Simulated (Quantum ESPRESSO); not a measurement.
## Collinear magnetic orders of CeIn3 with Quantum ESPRESSO

Aim: find out which collinear order of CeIn3 costs least.

Method: PBE with U = 7.5 eV on Ce f (atomic projectors); plane waves with SSSP 1.3 efficiency PBE potentials, no spin-orbit coupling, in Quantum ESPRESSO 7.5.

**1. Starting point**

The structure is cubic, space group Pm-3m (No. 221). The conventional cell has a = 4.691 Å, b = 4.691 Å, c = 4.691 Å, α = 90.00°, β = 90.00°, γ = 90.00°. Nearest to Ce lie 12 In at 3.32 Å. Nearest to In lie 4 Ce at 3.32 Å and 8 In at 3.32 Å. Farther neighbours are not listed.

The cell comes from the Crystallography Open Database.

**2. Start 1: ferro +**

The signs are those of the starting moments on the seeded atoms, the atoms that are given a moment.

pw.in reads:

```
&CONTROL
  calculation = 'scf'
  prefix = 'pwscf'
  outdir = './tmp'
  pseudo_dir = './pseudo'
  disk_io = 'nowf'
/
&SYSTEM
  ibrav = 0
  nat = 4
  ntyp = 2
  ecutwfc = 50
  ecutrho = 400
  nbnd = 35
  occupations = 'smearing'
  smearing = 'fd'
  degauss = 0.00734986
  nspin = 2
  starting_magnetization(1) = 0.0833
  starting_magnetization(2) = 0
/
&ELECTRONS
  conv_thr = 8d-09
  electron_maxstep = 150
  mixing_beta = 0.3
/
ATOMIC_SPECIES
Ce    140.1160 Ce.paw.z_12.atompaw.wentzcovitch.v1.2.upf
In    114.8180 In.pbe-dn-rrkjus_psl.0.2.2.UPF
CELL_PARAMETERS angstrom
   4.6907400000    0.0000000000    0.0000000000
   0.0000000000    4.6907400000    0.0000000000
   0.0000000000    0.0000000000    4.6907400000
ATOMIC_POSITIONS crystal
Ce      0.0000000000    0.0000000000    0.0000000000
In      0.0000000000    0.5000000000    0.5000000000
In      0.5000000000    0.0000000000    0.5000000000
In      0.5000000000    0.5000000000    0.0000000000
K_POINTS automatic
6 6 6 0 0 0
HUBBARD {atomic}
U Ce-4f 7.5000
```

Launch:

```bash
> OMP_NUM_THREADS=1 mpirun -n 4 pw.x -nk 4 -in pw.in > pw.out
```

Output:

```text
Program PWSCF v.7.5 starts

     file Ce.paw.z_12.atompaw.wentzcovitch.v1.2.upf: wavefunction(s)  6S 0P 5D 0D 4F 0F renormalized
     file In.pbe-dn-rrkjus_psl.0.2.2.UPF: wavefunction(s)  5S renormalized
     Message from routine setup:
     using ibrav=0 with symmetry is DISCOURAGED, use correct ibrav instead

     K-points division:     npool     =       4
     Subspace diagonalization in iterative solution of the eigenvalue problem:

     G-vector sticks info
     --------------------
     sticks:   dense  smooth     PW     G-vecs:    dense   smooth      PW
     Sum        2501    1245    373                93981    33371    5377

     Using Slab Decomposition

     bravais-lattice index     =            0
     lattice parameter (alat)  =       8.8642  a.u.
     unit-cell volume          =     696.4993 (a.u.)^3
     number of atoms/cell      =            4
     number of atomic types    =            2
     number of electrons       =        51.00
     number of Kohn-Sham states=           35
     kinetic-energy cutoff     =      50.0000  Ry
     charge density cutoff     =     400.0000  Ry
     scf convergence threshold =      8.0E-09
     mixing beta               =       0.3000
     number of iterations used =            8  plain     mixing
     Exchange-correlation= PBE
                           (   1   4   3   4   0   0   0)
     Hubbard projectors: atomic
     Hubbard parameters of DFT+U (Dudarev formulation) in eV:
     U(Ce-4f) =  7.5000

     Internal variables: lda_plus_u =T, lda_plus_u_kind = 0

     Internal variables: orbital_resolved =F, hub_pot_fix =F, apply_U = F

     celldm(1)=   8.864214  celldm(2)=   0.000000  celldm(3)=   0.000000
     celldm(4)=   0.000000  celldm(5)=   0.000000  celldm(6)=   0.000000

     crystal axes: (cart. coord. in units of alat)
               a(1) = (   1.000000   0.000000   0.000000 )
               a(2) = (   0.000000   1.000000   0.000000 )
               a(3) = (   0.000000   0.000000   1.000000 )

     reciprocal axes: (cart. coord. in units 2 pi/alat)
               b(1) = (  1.000000  0.000000  0.000000 )
               b(2) = (  0.000000  1.000000  0.000000 )
               b(3) = (  0.000000  0.000000  1.000000 )

     PseudoPot. # 1 for Ce read from file:
     Ce.paw.z_12.atompaw.wentzcovitch.v1.2.upf
     Pseudo is Projector augmented-wave + core cor, Zval = 12.0
     Generated using ATOMPAW code
     Shape of augmentation charge: BESSEL
     Using radial grid of 1102 points,  8 beta functions with:
                l(1) =   0
                l(2) =   0
                l(3) =   1
                l(4) =   1
                l(5) =   2
                l(6) =   2
                l(7) =   3
                l(8) =   3
     Q(r) pseudized with 0 coefficients

     PseudoPot. # 2 for In read from file:
     In.pbe-dn-rrkjus_psl.0.2.2.UPF
     Pseudo is Ultrasoft + core correction, Zval = 13.0
     Generated using "atomic" code by A. Dal Corso  v.5.0.99 svn rev. 10869
     Using radial grid of 1241 points,  6 beta functions with:
                l(1) =   0
                l(2) =   0
                l(3) =   1
                l(4) =   1
                l(5) =   2
                l(6) =   2
     Q(r) pseudized with 0 coefficients

     atomic species   valence    mass     pseudopotential
     Ce               12.00   140.11600     Ce( 1.00)
     In               13.00   114.81800     In( 1.00)

     Starting magnetic structure
     atomic species   magnetization
     Ce              0.083
     In              0.000

     48 Sym. Ops., with inversion, found

   Cartesian axes

     site n.     atom                  positions (alat units)
         1        Ce     tau(   1) = (   0.0000000   0.0000000   0.0000000  )
         2        In     tau(   2) = (   0.0000000   0.5000000   0.5000000  )
         3        In     tau(   3) = (   0.5000000   0.0000000   0.5000000  )
         4        In     tau(   4) = (   0.5000000   0.5000000   0.0000000  )

     number of k points=    20  Fermi-Dirac smearing, width (Ry)=  0.0073
                       cart. coord. in units 2pi/alat
        k(    1) = (   0.0000000   0.0000000   0.0000000), wk =   0.0046296
        k(    2) = (   0.0000000   0.0000000   0.1666667), wk =   0.0277778
        k(    3) = (   0.0000000   0.0000000   0.3333333), wk =   0.0277778
        k(    4) = (   0.0000000   0.0000000  -0.5000000), wk =   0.0138889
        k(    5) = (   0.0000000   0.1666667   0.1666667), wk =   0.0555556
        [... 15 further k-points ...]

     Dense  grid:    93981 G-vectors     FFT dimensions: (  60,  60,  60)

     Smooth grid:    33371 G-vectors     FFT dimensions: (  40,  40,  40)

     Generating pointlists ...
     new r_m :   0.2917 (alat units)  2.5855 (a.u.) for type    1
     new r_m :   0.2917 (alat units)  2.5855 (a.u.) for type    2

     Initial potential from superposition of free atoms

     starting charge      50.9819, renormalised to      51.0000

     STARTING HUBBARD OCCUPATIONS:

     =================== HUBBARD OCCUPATIONS ===================
     ------------------------ ATOM    1 ------------------------
     Tr[ns(  1)] (up, down, total) =   1.00000  0.00000  1.00000
     Atomic magnetic moment for atom   1 =   1.00000
     [... lines left out ...]
     Number of occupied Hubbard levels =    1.0000

     Atomic wfc used for Hubbard projectors are NOT orthogonalized

     Starting wfcs are   59 randomized atomic wfcs
     Checking if some PAW data can be deallocated...

     Self-consistent Calculation

     iteration #  1     ecut=    50.00 Ry     beta= 0.30
     Davidson diagonalization with overlap
     ethr =  1.00E-02,  avg # of iterations =  1.9

     =================== HUBBARD OCCUPATIONS ===================
     ------------------------ ATOM    1 ------------------------
     Tr[ns(  1)] (up, down, total) =   0.10048  0.04206  0.14255
     Atomic magnetic moment for atom   1 =   0.05842
     [... lines left out ...]
     Number of occupied Hubbard levels =    0.1425

     Threshold (ethr) on eigenvalues was too large:
     Diagonalizing with lowered threshold

     Davidson diagonalization with overlap
     ethr =  7.16E-04,  avg # of iterations =  2.7

     total energy              =    -916.42874387 Ry
     estimated scf accuracy    <       0.38145791 Ry

     total magnetization       =     0.19 Bohr mag/cell
     absolute magnetization    =     0.25 Bohr mag/cell

     iteration #  2     ecut=    50.00 Ry     beta= 0.30
     Davidson diagonalization with overlap
     ethr =  7.48E-04,  avg # of iterations =  3.6

     total energy              =    -916.41988336 Ry
     estimated scf accuracy    <       0.26510689 Ry

     total magnetization       =     1.00 Bohr mag/cell
     absolute magnetization    =     1.03 Bohr mag/cell

     iteration #  3     ecut=    50.00 Ry     beta= 0.30
     Davidson diagonalization with overlap
     ethr =  5.20E-04,  avg # of iterations =  2.2

     negative rho (up, down):  0.000E+00 1.258E-04

     total energy              =    -916.42702367 Ry
     estimated scf accuracy    <       0.17382889 Ry

     total magnetization       =     0.14 Bohr mag/cell
     absolute magnetization    =     0.19 Bohr mag/cell

     [... further iterations left out ...]

     iteration # 21     ecut=    50.00 Ry     beta= 0.30
     Davidson diagonalization with overlap
     ethr =  1.69E-09,  avg # of iterations =  5.4

     negative rho (up, down):  0.000E+00 2.741E-03

     total energy              =    -916.47397149 Ry
     estimated scf accuracy    <       0.00000052 Ry

     total magnetization       =     0.70 Bohr mag/cell
     absolute magnetization    =     0.71 Bohr mag/cell

     iteration # 22     ecut=    50.00 Ry     beta= 0.30
     Davidson diagonalization with overlap
     ethr =  1.02E-09,  avg # of iterations =  2.2

     negative rho (up, down):  0.000E+00 2.731E-03

     total energy              =    -916.47397151 Ry
     estimated scf accuracy    <       0.00000009 Ry

     total magnetization       =     0.70 Bohr mag/cell
     absolute magnetization    =     0.71 Bohr mag/cell

     iteration # 23     ecut=    50.00 Ry     beta= 0.30
     Davidson diagonalization with overlap
     ethr =  1.67E-10,  avg # of iterations =  4.0

     negative rho (up, down):  0.000E+00 2.736E-03

     total energy              =    -916.47397154 Ry
     estimated scf accuracy    <          9.5E-09 Ry

     total magnetization       =     0.70 Bohr mag/cell
     absolute magnetization    =     0.71 Bohr mag/cell

     iteration # 24     ecut=    50.00 Ry     beta= 0.30
     Davidson diagonalization with overlap
     ethr =  1.86E-11,  avg # of iterations =  5.2

     negative rho (up, down):  0.000E+00 2.737E-03

     Magnetic moment per site  (integrated on atomic sphere of radius R)
     atom   1 (R=0.292)  charge=  9.7409  magn=  0.6478
     atom   2 (R=0.292)  charge= 11.9199  magn=  0.0039
     atom   3 (R=0.292)  charge= 11.9199  magn=  0.0039
     atom   4 (R=0.292)  charge= 11.9199  magn=  0.0039

     End of self-consistent calculation

     =================== HUBBARD OCCUPATIONS ===================
     ------------------------ ATOM    1 ------------------------
     Tr[ns(  1)] (up, down, total) =   0.70181  0.03978  0.74159
     Atomic magnetic moment for atom   1 =   0.66203
     [... lines left out ...]
     Number of occupied Hubbard levels =    0.7416

     [... lines left out ...]
     the Fermi energy is    11.9737 ev

!    total energy              =    -916.47397154 Ry
     estimated scf accuracy    <          1.8E-09 Ry
     smearing contrib. (-TS)   =      -0.01405402 Ry
     internal energy E=F+TS    =    -916.45991752 Ry

     The total energy is F=E-TS. E is the sum of the following terms:
     one-electron contribution =    -127.39941336 Ry
     hartree contribution      =     108.64916736 Ry
     xc contribution           =    -156.66592412 Ry
     ewald contribution        =    -336.52139625 Ry
     Hubbard energy            =       0.17153503 Ry
     one-center paw contrib.   =    -404.69388617 Ry

     total magnetization       =     0.70 Bohr mag/cell
     absolute magnetization    =     0.71 Bohr mag/cell

     convergence has been achieved in  24 iterations

=------------------------------------------------------------------------------=
   JOB DONE.
=------------------------------------------------------------------------------=
```

Elapsed: 53 s, on 4 MPI ranks of AMD EPYC 9R45, shared host; peak memory 1.4 GiB; 3.5 min of CPU time.

Spin moment in the atom's sphere by atom:

```csv
atom,spin moment in the atom's sphere (μB)
Ce1,0.648
In2,0.004
In3,0.004
In4,0.004
```

This step gave:

```
smearing term TS       : 0.1912 eV
magnetization          : 0.702 μB
absolute magnetization : 0.714 μB
final state            : ferromagnetic
```

(Part 1 of 3 ends here.)

[Logs and program files are shortened in this print: banners, set-up blocks, solver, clock and traceback lines can be left out without a mark of their own.]

[Logs are printed without paths, hosts, clocks, repeated set-up lines and the standing remarks that a program may print on its own settings, such as how far it seeks lower states.]

[Hosts, paths, dates, database ids (printed as entryN), source tags and the programs' standing remarks are cut or masked in the printed files.]

[Where a cell is said to come from a database of computed structures, the database is the Materials Project.]
